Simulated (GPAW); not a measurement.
# Energy-loss spectra of Al at finite momentum

What would EELS show for Al at finite q?

Calculated with GPAW 26.7.0; DFT, PBE, plane-wave PAW (GPAW data sets), scalar-relativistic, RPA, finite momentum transfer.

### Step 1. Set-up

The structure is cubic, space group Fm-3m (No. 225). The conventional cell has a = 4.050 Å, b = 4.050 Å, c = 4.050 Å, α = 90.00°, β = 90.00°, γ = 90.00°. Nearest to Al lie 12 Al at 2.86 Å.

Structure file:

```cif
data_structure
_symmetry_space_group_name_H-M 'Fm-3m'
_symmetry_Int_Tables_number 225
_cell_length_a 4.0496
_cell_length_b 4.0496
_cell_length_c 4.0496
_cell_angle_alpha 90.000
_cell_angle_beta 90.000
_cell_angle_gamma 90.000
_cell_volume 66.41
loop_
_atom_site_label
_atom_site_type_symbol
_atom_site_symmetry_multiplicity
_atom_site_Wyckoff_symbol
_atom_site_fract_x
_atom_site_fract_y
_atom_site_fract_z
_atom_site_occupancy
Al1 Al 4 a 0.00000 0.00000 0.00000 1
```

### Step 2. Ground state

First the ground state: is it a metal or has it a gap?

This step: DFT, PBE, plane-wave PAW (GPAW data sets), scalar-relativistic, ground state (GPAW 26.7.0).

File gs.py:

```python
from ase import Atoms
from ase.dft.bandgap import bandgap
from gpaw import GPAW, PW, FermiDirac

atoms = Atoms(['Al'],
              cell=[[0.000000000000, 2.024805000000, 2.024805000000],
                    [2.024805000000, 0.000000000000, 2.024805000000],
                    [2.024805000000, 2.024805000000, 0.000000000000]],
              scaled_positions=[[0.000000000000, 0.000000000000, 0.000000000000]],
              pbc=[True, True, True])
atoms.calc = GPAW(mode=PW(450), xc='PBE', kpts={'size': (9, 9, 9), 'gamma': True},
                  occupations=FermiDirac(0.05), maxiter=150, txt='gs.txt')
print('energy (eV)', atoms.get_potential_energy())
print('Fermi level (eV)', atoms.calc.get_fermi_level())
print('valence electrons', atoms.calc.get_number_of_electrons())
print('gap (eV)', bandgap(atoms.calc, output=None)[0])
print('direct gap (eV)', bandgap(atoms.calc, direct=True, output=None)[0])
atoms.calc.write('gs.gpw')
```

The run is started by

```
$ OMP_NUM_THREADS=1 python gs.py
```

Numbers of over 12 decimals in the logs are rounded to 6 here.

Output:

```text
__  _  _
 | _ |_)|_||  |
 |__||  | ||/\| - 26.7.0

Versions:
  Python: 3.12.14
  ASE:    3.29.0
  Numpy:  2.5.5
  Scipy:  1.18.1
  Libxc:  7.0.0

Input parameters:
  mode=PW(ecut=450.000000),
  kpts=MonkhorstPack(size=(9, 9, 9), gamma=True),
  maxiter=150,
  occupations=Occupations(name='fermi-dirac', width=0.05, fixmagmom=False),
  xc=XC(name='PBE')

Diagonalizing LCAO Hamiltonian
Converting LCAO to pw mode

       Al
[...]
Fermi level: 7.073
Eigenvalues  # (at kpt = [0.000, 0.000, 0.000])
| band index |      eig [eV] | occ [0-2] |
|          0 |        -3.994 |     2.000 |
|          1 |        21.142 |     0.000 |
|          2 |        21.142 |     0.000 |
|          3 |        21.142 |     0.000 |

No gap
No difference between direct/indirect transitions

--- standard output ---
energy (eV) -3.707303
Fermi level (eV) 7.072847
valence electrons 3.0
gap (eV) 0.0
direct gap (eV) 0.0
[key lines of the parts left out:]
Converged in 7 steps
Free energy:      -3.709866
dipole moment: (-6.947769, -6.947769, -6.947769)  # |e|*Ang
```

It took 2.5 s on 1 thread of Arm Neoverse V1, shared host; peak memory 0.11 GiB.

Read-outs, printed or worked out from the files:

```
energy       : -3.707 eV
Fermi energy : 7.073 eV
electrons    : 3
```

There are states at the Fermi level within the smearing, so the occupations stay smeared.

### Step 3. Bands for the response

At the fixed density, many empty bands are solved on the mesh of the response, since the spectrum sums over them.

This step: DFT, PBE, plane-wave PAW (GPAW data sets), scalar-relativistic, bands at fixed density (GPAW 26.7.0).

File nscf.py:

```python
from ase.dft.bandgap import bandgap
from gpaw import GPAW, FermiDirac

calc = GPAW('gs.gpw').fixed_density(kpts={'size': (20, 20, 20), 'gamma': True}, nbands=20, convergence={'bands': 14},
                                    occupations=FermiDirac(0.05), txt='nscf.txt')
print('gap (eV)', bandgap(calc, output=None)[0])
print('direct gap (eV)', bandgap(calc, direct=True, output=None)[0])
print('top band over the Fermi level (eV)', min(calc.get_eigenvalues(kpt=k)[13] for k in range(len(calc.get_ibz_k_points()))) - calc.get_fermi_level())
calc.write('full.gpw', mode='all')
```

The run is started by

```
$ OMP_NUM_THREADS=1 python nscf.py
```

Output:

```text
Diagonalizing LCAO Hamiltonian
Converting LCAO to pw mode
convergence criteria:
- Maximum integral of absolute [eigenst]ate change: 4e-08 eV^2 / valence electron
maximum number of iterations: 150

SCF iterations
|iter     |      energy | eigst |  dens |
|iter:   1||             | +3.64 |       |
|iter:   2||             | +1.76 |       |
|iter:   3||             | -0.89 |       |
|iter:   4||             | -2.81 |       |
|iter:   5||             | -4.93 |       |
|iter:   6||             | -6.66 |       |
|iter:   7||             | -7.50c|       |
SCF steps: 7
  __  _  _
 | _ |_)|_||  |
 |__||  | ||/\| - 26.7.0

Versions:
  Python: 3.12.14
  ASE:    3.29.0
  Numpy:  2.5.5
  Scipy:  1.18.1
  Libxc:  7.0.0

Input parameters:
  mode=PW(ecut=450.000000),
  convergence={'bands': 14},
  gpts=array([15, 15, 15]),
  kpts=MonkhorstPack(size=(20, 20, 20), gamma=True),
  maxiter=150,
  nbands=20,
  occupations=Occupations(name='fermi-dirac', width=0.05, fixmagmom=False),
  parallel={},
  xc=XC(name='PBE')

--- standard output ---
gap (eV) 0.0
direct gap (eV) 0.0
top band over the Fermi level (eV) 24.722755
```

Wall time 25 s (1 thread); peak memory 0.17 GiB.

### Step 4. Loss at finite momentum

At finite momentum transfer the loss function −Im 1/ε shows plasmons and single-particle transitions.

This step: DFT, PBE, plane-wave PAW (GPAW data sets), scalar-relativistic, RPA, finite momentum transfer (GPAW 26.7.0).

File eels.py:

```python
import numpy as np
from gpaw.response.df import DielectricFunction

df = DielectricFunction('full.gpw', frequencies={'type': 'nonlinear', 'domega0': 0.03, 'omega2': 8},
                        ecut=80,
                        eta=0.1,
                        nbands=14,
                        txt='df.txt')
for i, q_c in enumerate([[0.0000000000, 0.0000000000, 0.1000000000], [0.0000000000, 0.0000000000, 0.1500000000], [0.0000000000, 0.0000000000, 0.3500000000], [0.0000000000, 0.0000000000, 0.5000000000], [0.0000000000, 0.0000000000, 0.7500000000], [0.0000000000, 0.0000000000, 1.0000000000]]):
    df.get_eels_spectrum(xc='RPA', q_c=np.array(q_c), filename=f'eels_{i}.csv')
```

The run is started by

```
$ OMP_NUM_THREADS=1 python eels.py
```

Output:

```text
Using integrator: PointIntegrator
NonLinearFrequencyDescriptor(from 0.000 to 51.823 eV, 470 points)
Nonperiodic BCs:  [False False False]
Using integrator: PointIntegrator
NonLinearFrequencyDescriptor(from 0.000 to 51.823 eV, 470 points)
Nonperiodic BCs:  [False False False]
Using integrator: PointIntegrator

Calculating chi0 body with:
    Ground state adapter containing:
    Number of spins: 1
    Number of kpoints: 8000
    Number of irreducible kpoints: 256
    Number of completely occupied states: 1
    Number of partially occupied states: 3

    Linear response parametrization:
    q_c: [0.0, 0.0, 0.1]
    Number of frequency points: 470
    Planewave cutoff: 80.0
    Number of bands: 14
    Number of planewaves: 24
    Broadening (eta): 0.1

Integrating chi0 body.

Symmetries of q_c:
    Direct symmetries (Uq -> q): 6
    Indirect symmetries (TUq -> q): 0
In total 6 allowed symmetries.

1540 groups of equivalent kpoints. 80.75% reduction.

Integral kind: spectral function
```

Wall time 42 s (1 thread); peak memory 0.18 GiB.

Read-outs, printed or worked out from the files:

- centre of weight of the strongest loss peak in the window: 15.37 eV

The loss function −Im 1/ε(q,E) has structure finer than the step of the table below, so its rows give means over 1 eV, whole bins alone (the curve runs from 0 to 24.7 eV). Peaks (eV: height): q = 0.27 Å⁻¹ 15.4: 22.9; q = 0.40 Å⁻¹ 15.6: 20.9; q = 0.94 Å⁻¹ 18.2: 12.1; q = 1.34 Å⁻¹ 21.8: 4.63; q = 2.02 Å⁻¹ 19.3: 0.524, 21.6: 0.587.

The momentum lies along (0.58, 0.58, -0.58); shown as far as the bands summed reach, 25 eV; sum at mesh points, not converged in k. Loss function −Im 1/ε(q,E) against energy loss; means over each step:

```csv
energy loss (eV),q = 0.27 Å⁻¹,q = 0.40 Å⁻¹,q = 0.94 Å⁻¹,q = 1.34 Å⁻¹,q = 2.02 Å⁻¹
1,0.00824,0.0118,0.0153,0.0206,0.0144
2,0.0162,0.0228,0.0422,0.0372,0.0352
3,0.0168,0.0319,0.0620,0.0617,0.0480
4,0.0138,0.0364,0.0758,0.0826,0.0732
5,0.0173,0.0290,0.0976,0.108,0.0984
6,0.0194,0.0211,0.127,0.152,0.116
7,0.0264,0.0253,0.136,0.155,0.134
8,0.0346,0.0310,0.160,0.191,0.161
9,0.0454,0.0409,0.185,0.219,0.179
10,0.0663,0.0600,0.219,0.256,0.203
11,0.103,0.0962,0.248,0.297,0.243
12,0.181,0.180,0.271,0.349,0.264
13,0.438,0.352,0.244,0.399,0.298
14,1.34,0.973,0.292,0.469,0.305
15,11.9,6.47,0.512,0.524,0.337
16,6.68,11.6,0.761,0.619,0.363
17,1.09,1.45,2.75,0.726,0.389
18,0.371,0.490,9.03,0.962,0.409
19,0.202,0.241,3.02,0.998,0.442
20,0.133,0.147,0.896,1.57,0.442
21,0.0903,0.104,0.339,2.58,0.487
22,0.0699,0.0779,0.234,3.63,0.535
23,0.0586,0.0624,0.148,1.58,0.523
24,0.0493,0.0535,0.111,0.644,0.594
```

### Step 5. Loss with ALDA

ALDA on top of RPA lets exchange and correlation respond too.

This step: DFT, PBE, plane-wave PAW (GPAW data sets), scalar-relativistic, linear-response TDDFT with the ALDA kernel, finite momentum transfer (GPAW 26.7.0).

File eels.py:

```python
import numpy as np
from gpaw.response.df import DielectricFunction

df = DielectricFunction('full.gpw', frequencies={'type': 'nonlinear', 'domega0': 0.03, 'omega2': 8},
                        ecut=80,
                        eta=0.1,
                        nbands=14,
                        txt='df.txt')
for i, q_c in enumerate([[0.0000000000, 0.0000000000, 0.2500000000], [0.0000000000, 0.0000000000, 0.5000000000]]):
    df.get_eels_spectrum(xc='ALDA', q_c=np.array(q_c), filename=f'eels_{i}.csv')
```

The run is started by

```
$ OMP_NUM_THREADS=1 python eels.py
```

Output:

```text
Using integrator: PointIntegrator
NonLinearFrequencyDescriptor(from 0.000 to 51.823 eV, 470 points)
Nonperiodic BCs:  [False False False]
Using integrator: PointIntegrator
NonLinearFrequencyDescriptor(from 0.000 to 51.823 eV, 470 points)
Nonperiodic BCs:  [False False False]
Using integrator: PointIntegrator

Calculating chi0 body with:
    Ground state adapter containing:
    Number of spins: 1
    Number of kpoints: 8000
    Number of irreducible kpoints: 256
    Number of completely occupied states: 1
    Number of partially occupied states: 3

    Linear response parametrization:
    q_c: [0.0, 0.0, 0.25]
    Number of frequency points: 470
    Planewave cutoff: 80.0
    Number of bands: 14
    Number of planewaves: 27
    Broadening (eta): 0.1

Integrating chi0 body.

Symmetries of q_c:
    Direct symmetries (Uq -> q): 6
    Indirect symmetries (TUq -> q): 0
In total 6 allowed symmetries.

1540 groups of equivalent kpoints. 80.75% reduction.

Integral kind: spectral function
```

Run time: 15 s. Hardware: 1 thread; peak memory 0.27 GiB.

Numbers from this step:

```
centre of weight of the strongest loss peak in the window : 16.31 eV
```

The loss function −Im 1/ε(q,E) has structure finer than the step of the table below, so its rows give means over 0.5 eV, whole bins alone (the curve runs from 0 to 24.7 eV). Peaks (eV: height): q = 0.67 Å⁻¹ 16.34: 16.8; q = 1.34 Å⁻¹ 21.62: 3.97.

The momentum lies along (0.58, 0.58, -0.58); shown as far as the bands summed reach, 25 eV; sum at mesh points, not converged in k. Loss function −Im 1/ε(q,E) against energy loss; means over each step:

```csv
energy loss (eV),q = 0.67 Å⁻¹,q = 1.34 Å⁻¹
0.5,0.00558,0.0206
1.0,0.0190,0.0191
1.5,0.0276,0.0361
2.0,0.0383,0.0436
2.5,0.0443,0.0608
3.0,0.0531,0.0782
3.5,0.0577,0.0893
4.0,0.0658,0.104
4.5,0.0792,0.113
5.0,0.0942,0.142
5.5,0.0849,0.151
6.0,0.0892,0.177
6.5,0.0928,0.223
7.0,0.0959,0.178
7.5,0.104,0.221
8.0,0.107,0.236
8.5,0.102,0.265
9.0,0.0909,0.273
9.5,0.0714,0.297
10.0,0.0698,0.323
10.5,0.0750,0.343
11.0,0.0904,0.394
11.5,0.125,0.407
12.0,0.165,0.464
12.5,0.191,0.476
13.0,0.257,0.492
13.5,0.355,0.576
14.0,0.508,0.576
14.5,0.819,0.642
15.0,1.47,0.676
15.5,3.81,0.750
16.0,11.1,0.814
16.5,13.3,0.855
17.0,4.84,0.957
17.5,1.82,1.26
18.0,0.970,1.19
18.5,0.590,1.18
19.0,0.407,1.36
19.5,0.308,1.52
20.0,0.222,2.36
20.5,0.166,2.78
21.0,0.142,2.97
21.5,0.134,3.65
22.0,0.108,2.30
22.5,0.0934,1.44
23.0,0.0859,0.878
23.5,0.0757,0.586
24.0,0.0689,0.439
```

### Step 6. Outcome

- centre of weight of the strongest loss peak in the window (loss at finite momentum, q = 0.27 per Å): 15.4 eV
- centre of weight of the strongest loss peak in the window (loss with ALDA, q = 0.67 per Å): 16.3 eV

What this shows: At q = 0.27 Å⁻¹ the loss function has distinct maxima near 15.4 eV. Heights and fine structure depend on the k-mesh and the broadening typed. The window ends at 25 eV, and stronger loss can lie above it. 

[Machine, clock and banner lines and Python warnings are left out of the logs.]

[Logs are printed without paths, hosts, clocks, repeated set-up lines and the standing remarks that a program may print on its own settings, such as how far it seeks lower states.]

[Hosts, paths, dates, database ids (printed as entryN), source tags and the programs' standing remarks are cut or masked in the printed files.]
